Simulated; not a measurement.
# InP (F-43m): phonons up a ladder of methods, part 2 of 3

Wanted: the same phonon run on InP (F-43m) at several levels of theory.

DFT LDA, scalar-relativistic, plane waves, PAW; PAW set soft_1 (the session's first sound run).

So far, highest optical mode at the zone centre (no LO-TO term) (cm⁻¹): step 4 (a first phonon run) 304.

The database entry behind the starting cell differs from later determinations by our own check (0.1 to 0.3 % short, probably kX units), so it need not match the best structure at ambient conditions.

In doubt: the program warns that the response may not be converged on this k-mesh (steps 6, 8, 10), which bears on the force constants and all frequencies.

### Step 6. Phonons at this level, cutoff 420 eV, k-mesh 20×20×20

Phonons at the base level, against which the other rungs are read.

The input, input.yaml:

```yaml
crystal:
  lattice:
    - [0.0, 2.9134907638, 2.9134907638]
    - [2.9134907638, 0.0, 2.9134907638]
    - [2.9134907638, 2.9134907638, 0.0]
  atoms:
    - { symbol: In, position: [0.0, 0.0, 0.0] }
    - { symbol: P, position: [0.25, 0.25, 0.25] }
kpoints:
  mp_grid: { grid: [20, 20, 20] }
hamiltonian:
  xc: lda
  pseudopotentials: { kind: paw, paw: { folder: soft_1 }, xc_functional: pbe }
scf:
  occupations: { method: fixed }
output:
  eigenvalues: true
phonons:
  method: dfpt
  dielectric: true
  rigid_motions: translations
  raman: true
```

The run is started by

```
$ dft run input.yaml --threads 4 --pin off --max-ram 16384MiB --backend cpu --events-out ev --progress --plain --runs-dir out
```

Numbers of over 12 decimals in the logs are rounded to 6 here.

The program printed:

```text
[...]
Crystal: 2 atoms, lattice volume = 49.462 Å³
Basis set: ecut = 420 eV, 941 PW (Γ), exchange–correlation on 60×60×60 points (8 copies of the dense FFT grid, shifted against one another)
Bands: 13, of which v1, the nominal top of the filled ones, is band 9 counted from 1 (8 counted from 0)
Symmetry: 24 space group operations
k-points: 1166 of 8000 (irreducible under 4 space group operations, time reversal used)
[...]
SCF iter   1: F=—  HF=-6183.863568 eV  |F-HF|=—  |Δ(HF+E_count)|=         —  Δρ=3.30e-2  dr2=7.93e-1  ethr=3.10e-3  ⟨swp⟩=5.0  Hψ=80882  notcnv=0  defer=2208
[...]
SCF iter   8: F=-6183.604890 eV  HF=-6183.604890 eV  |F-HF|=7.28e-12  |Δ(HF+E_count)|=  6.69e-10  Δρ=1.35e-7  dr2=1.35e-11  ethr=1.00e-12  ⟨swp⟩=10.6  Hψ=114929  notcnv=0
SCF 1 converged in 8 iterations: F = -6183.604890 eV  dr2 = 1.35e-11
[...]
Bands: 10, of which v1, the nominal top of the filled ones, is band 9 counted from 1 (8 counted from 0)
k-points: 1012
[...]
Eigensolver: Dense (1012 Hₖ)
SCF iter   1: F=—  HF=-6183.602592 eV  |F-HF|=—  |Δ(HF+E_count)|=         —  Δρ=6.42e-5  dr2=3.85e-7  ethr=1.00e-1
[...]
SCF iter   5: F=-6183.602592 eV  HF=-6183.602592 eV  |F-HF|=5.46e-12  |Δ(HF+E_count)|=  8.00e-11  Δρ=1.83e-7  dr2=1.33e-11  ethr=1.39e-12
SCF 1 converged in 5 iterations: F = -6183.602592 eV  dr2 = 1.33e-11
[...]
SCF converged after 8 iterations
Free energy (F): -6183.604890 eV
[...]
Internal energy: -6183.604890 eV  (E = F + TS)
E sigma→0 (E₀):  -6183.604890 eV
Fermi energy:    6.998178 eV
[...]
--- Band table (eV; the first three rows and the last of 1166) ---
  k-point 0: bands = [... 5 lower, -4.6804, 6.9982, 6.9982, 6.9982, 7.5732, 10.9565, 10.9565, 10.9565]
  k-point 1: bands = [... 5 lower, -4.6504, 6.5149, 6.9632, 6.9632, 7.9614, 10.9601, 11.0086, 11.0086]
  k-point 2: bands = [... 5 lower, -4.5613, 5.7763, 6.8665, 6.8665, 8.3969, 11.0254, 11.1505, 11.1505]
  k-point 1165: bands = [... 5 lower, -2.0901, 1.1991, 3.9204, 3.9445, 11.1799, 11.3334, 12.4454, 13.0425]
[...]
ASR residual: 1.198e-4 → 0.000e0 eV/Å²; symmetrization residual: 4.984e-6 eV/Å²
  ASR residual per site (eV/Å²): 3.55e-5 1.20e-4
  Γ frequencies (cm⁻¹): 0.00 0.00 0.00 303.62 303.62 303.62
  ε∞ (high-frequency dielectric tensor):
       11.644539     0.000000     0.000000
        0.000000    11.644539     0.000000
        0.000000     0.000000    11.644539
  ε⁰ (static dielectric tensor: ions relaxed, cell fixed):
       14.330977     0.000000     0.000000
        0.000000    14.330977     0.000000
        0.000000     0.000000    14.330977
  ε⁰ − ε∞ (ionic part):
        2.686437     0.000000     0.000000
        0.000000     2.686437     0.000000
        0.000000     0.000000     2.686437
[...]
Born effective charges Z* (e; rows j = field, columns β = displacement):
    site 0:
         2.46419    0.00000    0.00000
        -0.00000    2.46419    0.00000
        -0.00000    0.00000    2.46419
    site 1:
        -2.46419   -0.00000   -0.00000
         0.00000   -2.46419   -0.00000
         0.00000   -0.00000   -2.46419
  Z* charge neutrality: 7.544e-4 e pre-enforcement
[...]
optical modes at Γ without the LO–TO term, one row a degenerate level:
      ω (cm⁻¹)  modes    IR ((D/Å)²/amu)  static Raman (Å⁴/amu)  depolarisation
        303.62      3            17.2291              1341.8276           0.750
  optical modes at Γ + LO–TO along q̂ = [1.0000, 0.0000, 0.0000]:
      ω (cm⁻¹)  modes    IR ((D/Å)²/amu)  static Raman (Å⁴/amu)  depolarisation
        303.62      2            11.4860               894.5517           0.750
        336.82      1             5.7430              1215.0242           0.750
  optical modes at Γ + LO–TO along q̂ = [0.0000, 1.0000, 0.0000]:
      ω (cm⁻¹)  modes    IR ((D/Å)²/amu)  static Raman (Å⁴/amu)  depolarisation
        303.62      2            11.4860               894.5517           0.750
        336.82      1             5.7430              1215.0242           0.750
  optical modes at Γ + LO–TO along q̂ = [0.0000, 0.0000, 1.0000]:
      ω (cm⁻¹)  modes    IR ((D/Å)²/amu)  static Raman (Å⁴/amu)  depolarisation
        303.62      2            11.4860               894.5517           0.750
        336.82      1             5.7430              1215.0242           0.750
```

Wall time 11 min (4 threads of Arm Neoverse V2, shared host); peak memory 4.4 GiB.

Reading the cycles: dr2 is the Hartree energy of the density residual (eV), the measure of convergence; HF is the Harris–Foulkes estimate of the energy, which meets the free energy F at convergence.

This step gave:

- sum-rule residual before enforcement: 1.20e-4 eV/Å²
- miss of the charge sum rule: 7.54e-4 e
- estimated error of the dielectric tensor: 0.03477
- estimated error of the Born charges: 0.01422 e

Without the LO-TO term. Patterns of degenerate modes are one choice out of their space. The modes at Γ (shares of kinetic energy by element, %):

| mode | frequency (cm⁻¹) | symmetry | In % | P % |
| --- | --- | --- | --- | --- |
| 1 | 0.0 | acoustic | 79 | 21 |
| 2 | 0.0 | acoustic | 79 | 21 |
| 3 | 0.0 | acoustic | 79 | 21 |
| 4 | 303.6 | T2 | 21 | 79 |
| 5 | 303.6 | T2 | 21 | 79 |
| 6 | 303.6 | T2 | 21 | 79 |

Displacements in mode 4 (303.6 cm⁻¹), the largest set to 1:
```
In1  0.00  0.00 -0.27
P2   0.00  0.00  1.00
```

Optical modes at the zone centre, without and with the macroscopic field of the longitudinal modes; each column is sorted by frequency, so a row need not hold one and the same mode. Modes with and without the field, by row:

| rank among optical modes | no field (cm⁻¹) | q along (1, 0, 0) (cm⁻¹) |
| --- | --- | --- |
| 1 | 303.6 | 303.6 |
| 2 | 303.6 | 303.6 |
| 3 | 303.6 | 336.8 |

High-frequency dielectric tensor:

```
11.64  0.00  0.00
 0.00 11.64  0.00
 0.00  0.00 11.64
```

Born charge (rows field, columns displacement) (e), principal values of the symmetric part by kind of site:

| atom | atoms with these values | low | middle | high | mean |
| --- | --- | --- | --- | --- | --- |
| In1 | 1 | 2.46 | 2.46 | 2.46 | 2.46 |
| P2 | 1 | -2.46 | -2.46 | -2.46 | -2.46 |

In full for P2:

```
-2.46  0.00  0.00
 0.00 -2.46  0.00
 0.00  0.00 -2.46
```

Transverse modes. Lines of the infrared spectrum (strongest = 100):

| position (cm⁻¹) | label | relative intensity |
| --- | --- | --- |
| 304 | T2 | 100 |

Activity x (w_L - w)^4 (n + 1)/w, 532 nm, 300 K; the tensors are static ones, while 532 nm light lies above the computed direct gap, where resonance would change the heights; modes without the macroscopic field alone. Lines of the Raman spectrum (strongest = 100):

| position (cm⁻¹) | label | relative intensity |
| --- | --- | --- |
| 304 | T2 | 100 |

The highest optical mode at Γ without the field is now 303.6 cm⁻¹, -0.0 cm⁻¹ against the first mesh.

The log warns of the k mesh: “the force constants stand on the 20×20×20 k-mesh, whose period is 11.28 times the interband length at k = (0.0000, 0.0000, 0.0000), direct gap 0.575 eV, under 14: take them and everything formed from them as unconverged”.

### Step 7. Relaxation at the next level, cutoff 420 eV, k-mesh 20×20×20

PBE is the common GGA; it tends to give cells a little large. The cell is relaxed at this level first, starting from the base cell; the level goes from LDA, PAW; PAW set soft_1 to PBE, PAW; PAW set soft_1.

This step: DFT PBE, scalar-relativistic, plane waves, PAW; PAW set soft_1.

input.yaml, the sections that differ from step 6:

```yaml
hamiltonian:
  xc: pbe
  pseudopotentials: { kind: paw, paw: { folder: soft_1 } }
output:
  forces: true
  stress: true
  eigenvalues: true
relax:
  adjacent_minimum: "off"
  f_tol: 0.001
  max_steps: 60
  cell: { stress_tol: 0.01 }
# crystal, kpoints, scf: as in step 6
# phonons: removed
```

The program printed:

```text
[...]
Crystal: 2 atoms, lattice volume = 49.462 Å³
Basis set: ecut = 420 eV, 941 PW (Γ), exchange–correlation on 60×60×60 points (8 copies of the dense FFT grid, shifted against one another)
Bands: 13, of which v1, the nominal top of the filled ones, is band 9 counted from 1 (8 counted from 0)
Symmetry: 24 space group operations
[...]
k-points: 256 of 8000 (time reversal used)
[...]
k-point 255: bands = [... 5 lower, -2.5541, 1.0097, 3.6602, 3.7157, 10.5813, 10.6923, 11.8493, 12.6127]
--- Relaxed structure (4 steps of the walk, 4 accepted, 1 SCFs on fresh bases) ---
[...]
cell:  # Å, volume = 52.9261 Å³
    - [0, 2.979979, 2.979979]
    - [2.979979, 0, 2.979979]
    - [2.979979, 2.979979, 0]
  atoms:
    - { symbol: In, position: [0, 0, 0] }
    - { symbol: P, position: [0.25, 0.25, 0.25] }
[key lines of the parts left out:]
SCF converged after 7 iterations
Free energy (F): -6354.076963 eV
Fermi energy:    6.406713 eV
P = ⅓ Tr σ = -0.0003 GPa (-0.003 kbar)
```

Run time: 23 s. Hardware: 4 threads; peak memory 0.5 GiB.

The steps of the relaxation:

| step | energy less that of the first step (eV) | largest force component (eV/Å) | pressure (GPa) | volume (Å³) |
| --- | --- | --- | --- | --- |
| 1 | 0.0000 | 0.0000 | 4.71 | 49.46 |
| 2 | -0.0470 | 0.0000 | -0.36 | 53.25 |
| 3 | -0.0474 | 0.0000 | -0.04 | 52.96 |
| 4 | -0.0474 | 0.0000 | 0.00 | 52.93 |
| 5* | -0.0478 | 0.0000 | 0.00 | 52.93 |

Relaxation steps marked * repeat the geometry before them on a plane-wave basis chosen anew for their cell, so energy and pressure can jump there.

The run keeps the 24 symmetry operations that it works with, so distortions that break them were not tested.

| conventional cell, symmetrised | before | after | change |
| --- | --- | --- | --- |
| a (Å) | 5.827 | 5.960 | +2.3 % |
| b (Å) | 5.827 | 5.960 | +2.3 % |
| c (Å) | 5.827 | 5.960 | +2.3 % |
| volume (Å³/atom) | 24.73 | 26.46 | +7.0 % |

The relaxed structure:

```xyz
2
Lattice="0.0000 2.9800 2.9800 2.9800 0.0000 2.9800 2.9800 2.9800 0.0000" Properties=species:S:1:pos:R:3 pbc="T T T"
In    0.0000    0.0000    0.0000
P     1.4900    1.4900    1.4900
```

Numbers from this step:

| Quantity | Value |
| --- | --- |
| pressure | -3.48e-4 GPa |
| gap on the k-mesh | 0.4402 eV |
| volume per atom | 26.46 Å³ |
| direct gap on mesh | 0.4402 eV |

The volume is 26.46 Å³/atom, +7.0 % against the base level.

The cell grew by 7.0 % in volume.

### Step 8. Phonons at this level, cutoff 420 eV, k-mesh 20×20×20 (run 2)

Phonons at this level's own cell.

input.yaml, the sections that differ from step 7:

```yaml
crystal:
  lattice:
    - [0.0, 2.9799790871, 2.9799790871]
    - [2.9799790871, 0.0, 2.9799790871]
    - [2.9799790871, 2.9799790871, 0.0]
  atoms:
    - { symbol: In, position: [0.0, 0.0, 0.0] }
    - { symbol: P, position: [0.25, 0.25, 0.25] }
output:
  eigenvalues: true
phonons:
  method: dfpt
  dielectric: true
  rigid_motions: translations
# kpoints, hamiltonian, scf: as in step 7
# relax: removed
```

The program printed:

```text
[...]
Crystal: 2 atoms, lattice volume = 52.926 Å³
Basis set: ecut = 420 eV, 1037 PW (Γ), exchange–correlation on 60×60×60 points (8 copies of the dense FFT grid, shifted against one another)
Bands: 13, of which v1, the nominal top of the filled ones, is band 9 counted from 1 (8 counted from 0)
Symmetry: 24 space group operations
k-points: 1166 of 8000 (irreducible under 4 space group operations, time reversal used)
[...]
optical modes at Γ + LO–TO along q̂ = [1.0000, 0.0000, 0.0000]:
      ω (cm⁻¹)  modes    IR ((D/Å)²/amu)
[...]
optical modes at Γ + LO–TO along q̂ = [0.0000, 1.0000, 0.0000]:
      ω (cm⁻¹)  modes    IR ((D/Å)²/amu)
        284.08      2            12.8322
        320.10      1             6.4161
  optical modes at Γ + LO–TO along q̂ = [0.0000, 0.0000, 1.0000]:
      ω (cm⁻¹)  modes    IR ((D/Å)²/amu)
        284.08      2            12.8322
        320.10      1             6.4161
[key lines of the parts left out:]
SCF converged after 8 iterations
Free energy (F): -6354.076963 eV
Fermi energy:    6.406708 eV
```

It took 2.5 min on 4 threads; peak memory 3 GiB.

The highest optical mode at the zone centre (no LO-TO term) is 284.1 cm⁻¹, -19.5 cm⁻¹ against the base run, at a volume +7.0 % from the base.

The log warns of the k mesh: “the force constants stand on the 20×20×20 k-mesh, whose period is 10.48 times the interband length at k = (0.0000, 0.0000, 0.0000), direct gap 0.440 eV, under 14: take them and everything formed from them as unconverged”.

### Step 9. Relaxation at the next level, cutoff 420 eV, k-mesh 20×20×20 (run 2)

PBE is the common GGA; it tends to give cells a little large. A dispersion correction is added, which pulls weakly bound parts together and so changes the cell and the soft modes. The cell is relaxed at this level first, starting from the base cell; the level goes from LDA, PAW; PAW set soft_1 to PBE+D3(BJ), PAW; PAW set soft_1. More than one thing changes, so a shift can't be laid on one alone.

This step: DFT PBE+D3(BJ), scalar-relativistic, plane waves, PAW; PAW set soft_1.

The input, input.yaml:

```yaml
crystal:
  lattice:
    - [0.0, 2.9134907638, 2.9134907638]
    - [2.9134907638, 0.0, 2.9134907638]
    - [2.9134907638, 2.9134907638, 0.0]
  atoms:
    - { symbol: In, position: [0.0, 0.0, 0.0] }
    - { symbol: P, position: [0.25, 0.25, 0.25] }
kpoints:
  mp_grid: { grid: [20, 20, 20] }
hamiltonian:
  xc: pbe
  dispersion: d3bj
  pseudopotentials: { kind: paw, paw: { folder: soft_1 } }
scf:
  occupations: { method: fixed }
output:
  forces: true
  stress: true
  eigenvalues: true
relax:
  adjacent_minimum: "off"
  f_tol: 0.001
  max_steps: 60
  cell: { stress_tol: 0.01 }
```

The program printed:

```text
[...]
Crystal: 2 atoms, lattice volume = 49.462 Å³
Basis set: ecut = 420 eV, 941 PW (Γ), exchange–correlation on 60×60×60 points (8 copies of the dense FFT grid, shifted against one another)
Bands: 13, of which v1, the nominal top of the filled ones, is band 9 counted from 1 (8 counted from 0)
Symmetry: 24 space group operations
[...]
k-points: 256 of 8000 (time reversal used)
[...]
k-point 255: bands = [... 5 lower, -2.2106, 1.2879, 3.9347, 3.9812, 11.1049, 11.1267, 12.3435, 13.0213]
--- Relaxed structure (4 steps of the walk, 4 accepted, 1 SCFs on fresh bases) ---
[...]
cell:  # Å, volume = 51.1925 Å³
    - [0, 2.947081, 2.947081]
    - [2.947081, 0, 2.947081]
    - [2.947081, 2.947081, 0]
  atoms:
    - { symbol: In, position: [0, 0, 0] }
    - { symbol: P, position: [0.25, 0.25, 0.25] }
[key lines of the parts left out:]
SCF converged after 6 iterations
Free energy (F): -6354.681573 eV
Fermi energy:    6.815052 eV
P = ⅓ Tr σ = 0.0007 GPa (0.007 kbar)
```

The job ended after 23 s (4 threads; peak memory 0.5 GiB; 89 s of CPU time).

Relaxation path:

| step | energy less that of the first step (eV) | largest force component (eV/Å) | pressure (GPa) | volume (Å³) |
| --- | --- | --- | --- | --- |
| 1 | 0.0000 | 0.0000 | 2.43 | 49.46 |
| 2 | -0.0123 | 0.0000 | -0.24 | 51.39 |
| 3 | -0.0125 | 0.0000 | -0.01 | 51.20 |
| 4 | -0.0125 | 0.0000 | 0.00 | 51.19 |
| 5* | -0.0127 | 0.0000 | 0.00 | 51.19 |

Relaxation steps marked * repeat the geometry before them on a plane-wave basis chosen anew for their cell, so energy and pressure can jump there.

Forces are held to the 24 operations that the run works with; a distortion that breaks them can't arise in this run.

| conventional cell, symmetrised | before | after | change |
| --- | --- | --- | --- |
| a (Å) | 5.827 | 5.894 | +1.2 % |
| b (Å) | 5.827 | 5.894 | +1.2 % |
| c (Å) | 5.827 | 5.894 | +1.2 % |
| volume (Å³/atom) | 24.73 | 25.60 | +3.5 % |

The relaxed structure:

```xyz
2
Lattice="0.0000 2.9471 2.9471 2.9471 0.0000 2.9471 2.9471 2.9471 0.0000" Properties=species:S:1:pos:R:3 pbc="T T T"
In    0.0000    0.0000    0.0000
P     1.4735    1.4735    1.4735
```

The volume is 25.60 Å³/atom, +3.5 % against the base level.

### Step 10. Phonons at this level, cutoff 420 eV, k-mesh 20×20×20 (run 3)

Phonons at this level's own cell.

input.yaml, the sections that differ from step 9:

```yaml
crystal:
  lattice:
    - [0.0, 2.9470811851, 2.9470811851]
    - [2.9470811851, 0.0, 2.9470811851]
    - [2.9470811851, 2.9470811851, 0.0]
  atoms:
    - { symbol: In, position: [0.0, 0.0, 0.0] }
    - { symbol: P, position: [0.25, 0.25, 0.25] }
output:
  eigenvalues: true
phonons:
  method: dfpt
  dielectric: true
  rigid_motions: translations
# kpoints, hamiltonian, scf: as in step 9
# relax: removed
```

The program printed:

```text
[...]
Crystal: 2 atoms, lattice volume = 51.192 Å³
Basis set: ecut = 420 eV, 965 PW (Γ), exchange–correlation on 60×60×60 points (8 copies of the dense FFT grid, shifted against one another)
Bands: 13, of which v1, the nominal top of the filled ones, is band 9 counted from 1 (8 counted from 0)
Symmetry: 24 space group operations
k-points: 1166 of 8000 (irreducible under 4 space group operations, time reversal used)
[...]
optical modes at Γ + LO–TO along q̂ = [1.0000, 0.0000, 0.0000]:
      ω (cm⁻¹)  modes    IR ((D/Å)²/amu)
[...]
optical modes at Γ + LO–TO along q̂ = [0.0000, 1.0000, 0.0000]:
      ω (cm⁻¹)  modes    IR ((D/Å)²/amu)
        296.56      2            12.3336
        333.04      1             6.1668
  optical modes at Γ + LO–TO along q̂ = [0.0000, 0.0000, 1.0000]:
      ω (cm⁻¹)  modes    IR ((D/Å)²/amu)
        296.56      2            12.3336
        333.04      1             6.1668
[key lines of the parts left out:]
SCF converged after 8 iterations
Free energy (F): -6354.681573 eV
Fermi energy:    6.815047 eV
```

Elapsed: 2.4 min, on 4 threads; peak memory 3.1 GiB.

The highest optical mode at the zone centre (no LO-TO term) is 296.6 cm⁻¹, -7.1 cm⁻¹ against the base run, at a volume +3.5 % from the base.

The log warns of the k mesh: “the force constants stand on the 20×20×20 k-mesh, whose period is 11.65 times the interband length at k = (0.0000, 0.0000, 0.0000), direct gap 0.622 eV, under 14: take them and everything formed from them as unconverged”.

(Part 2 of 3 ends here.)

[Logs are printed without paths, hosts, clocks, repeated set-up lines and the standing remarks that a program may print on its own settings, such as how far it seeks lower states.]

[Hosts, paths, dates, database ids (printed as entryN), source tags and the programs' standing remarks are cut or masked in the printed files.]
